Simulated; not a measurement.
```yaml
crystal:
  lattice:
    - [8.2766602, 0.0, 0.0]
    - [0.0, 8.2766602, 0.0]
    - [0.0, 0.0, 8.2766602]
  atoms:
    - { symbol: K, position: [0.46429092, 0.53570908, 0.03570908] }
    - { symbol: K, position: [0.51188888, 0.98811112, 0.01188888] }
    - { symbol: K, position: [0.48811112, 0.48811112, 0.48811112] }
    - { symbol: K, position: [0.96429092, 0.96429092, 0.96429092] }
    - { symbol: K, position: [0.53570908, 0.03570908, 0.46429092] }
    - { symbol: K, position: [0.03570908, 0.46429092, 0.53570908] }
    - { symbol: K, position: [0.21576599, 0.78423401, 0.28423401] }
    - { symbol: K, position: [0.28423401, 0.21576599, 0.78423401] }
    - { symbol: K, position: [0.01188888, 0.51188888, 0.98811112] }
    - { symbol: K, position: [0.98811112, 0.01188888, 0.51188888] }
    - { symbol: K, position: [0.78423401, 0.28423401, 0.21576599] }
    - { symbol: K, position: [0.71576599, 0.71576599, 0.71576599] }
    - { symbol: V, position: [0.73615163, 0.76384837, 0.23615163] }
    - { symbol: V, position: [0.76384837, 0.23615163, 0.73615163] }
    - { symbol: V, position: [0.26384837, 0.26384837, 0.26384837] }
    - { symbol: V, position: [0.23615163, 0.73615163, 0.76384837] }
    - { symbol: O, position: [0.53516497, 0.74553557, 0.29035777] }
    - { symbol: O, position: [0.35521995, 0.85521995, 0.64478005] }
    - { symbol: O, position: [0.85521995, 0.64478005, 0.35521995] }
    - { symbol: O, position: [0.74553557, 0.29035777, 0.53516497] }
    - { symbol: O, position: [0.03516497, 0.75446443, 0.70964223] }
    - { symbol: O, position: [0.24553557, 0.20964223, 0.46483503] }
    - { symbol: O, position: [0.20964223, 0.46483503, 0.24553557] }
    - { symbol: O, position: [0.96483503, 0.25446443, 0.79035777] }
    - { symbol: O, position: [0.29035777, 0.53516497, 0.74553557] }
    - { symbol: O, position: [0.46483503, 0.24553557, 0.20964223] }
    - { symbol: O, position: [0.79035777, 0.96483503, 0.25446443] }
    - { symbol: O, position: [0.64478005, 0.35521995, 0.85521995] }
    - { symbol: O, position: [0.75446443, 0.70964223, 0.03516497] }
    - { symbol: O, position: [0.70964223, 0.03516497, 0.75446443] }
    - { symbol: O, position: [0.14478005, 0.14478005, 0.14478005] }
    - { symbol: O, position: [0.25446443, 0.79035777, 0.96483503] }
basis:
  ecutwfc: 420
  xc_grid: 2
hamiltonian:
  xc: pbesol
  pseudopotentials: { kind: paw, paw: { folder: soft_1 }, xc_functional: pbe }
kpoints:
  mp_grid: { grid: [4, 4, 4] }
scf:
  occupations: { method: fermi_dirac, width: 0.01 }
  max_iter: 150
output:
  forces: true
  stress: true
relax:
  f_tol: 0.01
  max_steps: 60
  cell: {}
checkpoint:
  write: "../pbesol.run"
  compress: false
  write_wavefunctions: false
  write_every: 100000
# title: The energy per atom of K3VO4 (P2_13)
# method: plane-wave PAW DFT, PBEsol; relaxation of a reference phase for chemical potentials; PAW set soft_1
# program: unnamed code
# settings: cutoff 420 eV, 4×4×4 k-mesh, smearing width 0.01 eV, PAW set soft 1
# cost: 1 run, 1.8 min in all on 4 threads of Arm Neoverse V2, shared host (the runs of this entry)
# formation energy from K (bcc), V (bcc) and O (O2 molecule): -2.195 eV/atom
# volume per atom, start and end: 17.72 and 17.51 Å³
# cell vectors at the end, lengths: 8.245, 8.245, 8.245 Å
```

Measured cost of this study's runs, whether or not they are used above (cutoff 420 eV), all on 2 threads of Arm Neoverse V2, shared host:

| run | level | formula | atoms | k-mesh | wall time |
| --- | --- | --- | --- | --- | --- |
| cell relaxation | PBEsol | V | 1 | 18×18×18 | 5.1 s |
| relaxation of atoms | PBEsol, spin-polarised | O | 2 | 1×1×1 | 40 s |
| cell relaxation | PBEsol | K | 1 | 11×11×11 | 2.5 s |

[Logs are printed without paths, hosts, clocks, repeated set-up lines and the standing remarks that a program may print on its own settings, such as how far it seeks lower states.]

[Hosts, paths, dates, database ids (printed as entryN), source tags and the programs' standing remarks are cut or masked in the printed files.]
